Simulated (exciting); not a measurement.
Two BSE runs for the O K edge of Cu2O (Cuprite), space group Pn-3m. Run A: exciting, all-electron LAPW+lo, LDA, exchange and screened direct term (singlet BSE), 4×4×4 shifted k points, 28 conduction bands, |G+q| up to 3 bohr⁻¹, full RPA screening with nempty = 54, Lorentzian half width 0.45 eV. Run B has a fault in its input.

Energy from the Kohn–Sham onset, core level to the lowest empty state found on the meshes used; one zero for both, scaled to A's maximum:

```tsv
E (eV)	A	B
-5.0	0.01	0.01
-4.5	0.01	0.01
-4.0	0.02	0.01
-3.5	0.02	0.01
-3.0	0.03	0.01
-2.5	0.03	0.02
-2.0	0.04	0.02
-1.5	0.06	0.03
-1.0	0.10	0.05
-0.5	0.18	0.09
0.0	0.42	0.21
0.5	0.86	0.44
1.0	0.96	0.57
1.5	0.75	0.48
2.0	0.53	0.34
2.5	0.40	0.22
3.0	0.31	0.12
3.5	0.26	0.06
4.0	0.25	0.03
4.5	0.20	0.02
5.0	0.19	0.02
5.5	0.19	0.01
6.0	0.20	0.01
6.5	0.23	0.01
7.0	0.22	0.01
7.5	0.20	0.01
8.0	0.18	0.00
8.5	0.17	0.00
9.0	0.18	0.00
9.5	0.22	0.00
10.0	0.28	0.00
10.5	0.31	0.00
11.0	0.35	0.00
11.5	0.37	0.00
12.0	0.32	0.00
12.5	0.28	0.00
13.0	0.24	0.00
13.5	0.21	0.00
14.0	0.20	0.00
14.5	0.19	0.00
15.0	0.18	0.00
15.5	0.16	0.00
16.0	0.14	0.00
16.5	0.12	0.00
17.0	0.11	0.00
17.5	0.11	0.00
18.0	0.12	0.00
18.5	0.12	0.00
19.0	0.11	0.00
19.5	0.12	0.00
```

The database entry behind the starting cell differs from later determinations by our own check (0.1 to 0.3 % short, probably kX units), so it need not match the best structure at ambient conditions.

**Question.** What most likely went wrong in run B?

Far too few conduction bands in the BSE (conduction bands from 28 to 3). Against run A the r.m.s. difference is 66 %. The highest maximum lies at 0.9 eV (0.58), against 0.8 eV (1.00). Transitions to the missing bands are absent and can't mix into the lines that are left. Other settings could leave a like mark; this is the change that was made.

Wall times in the study that this comes from, which may hold more runs than are used here (exciting, LDA, LAPW, Cu2O, 6 atoms, k-mesh 4×4×4), all on 4 MPI ranks of Arm Neoverse V1, shared host:

| run | empty bands | runs | wall time |
| --- | --- | --- | --- |
| SCF | – | 2 | 1.9 to 2.1 min each |
| core-level BSE | 28 | 1 | 24 min |
| core-level BSE, from stored matrix elements (altered settings) | 3 | 1 | 3.1 min |

Each time is that of one step. Some steps read the files of earlier runs, which need not all be listed here.

[Banner, clock and machine lines of the logs are left out without a mark of their own.]

[Logs are printed without paths, hosts, clocks, repeated set-up lines and the standing remarks that a program may print on its own settings, such as how far it seeks lower states.]

[Hosts, paths, dates, database ids (printed as entryN), source tags and the programs' standing remarks are cut or masked in the printed files.]
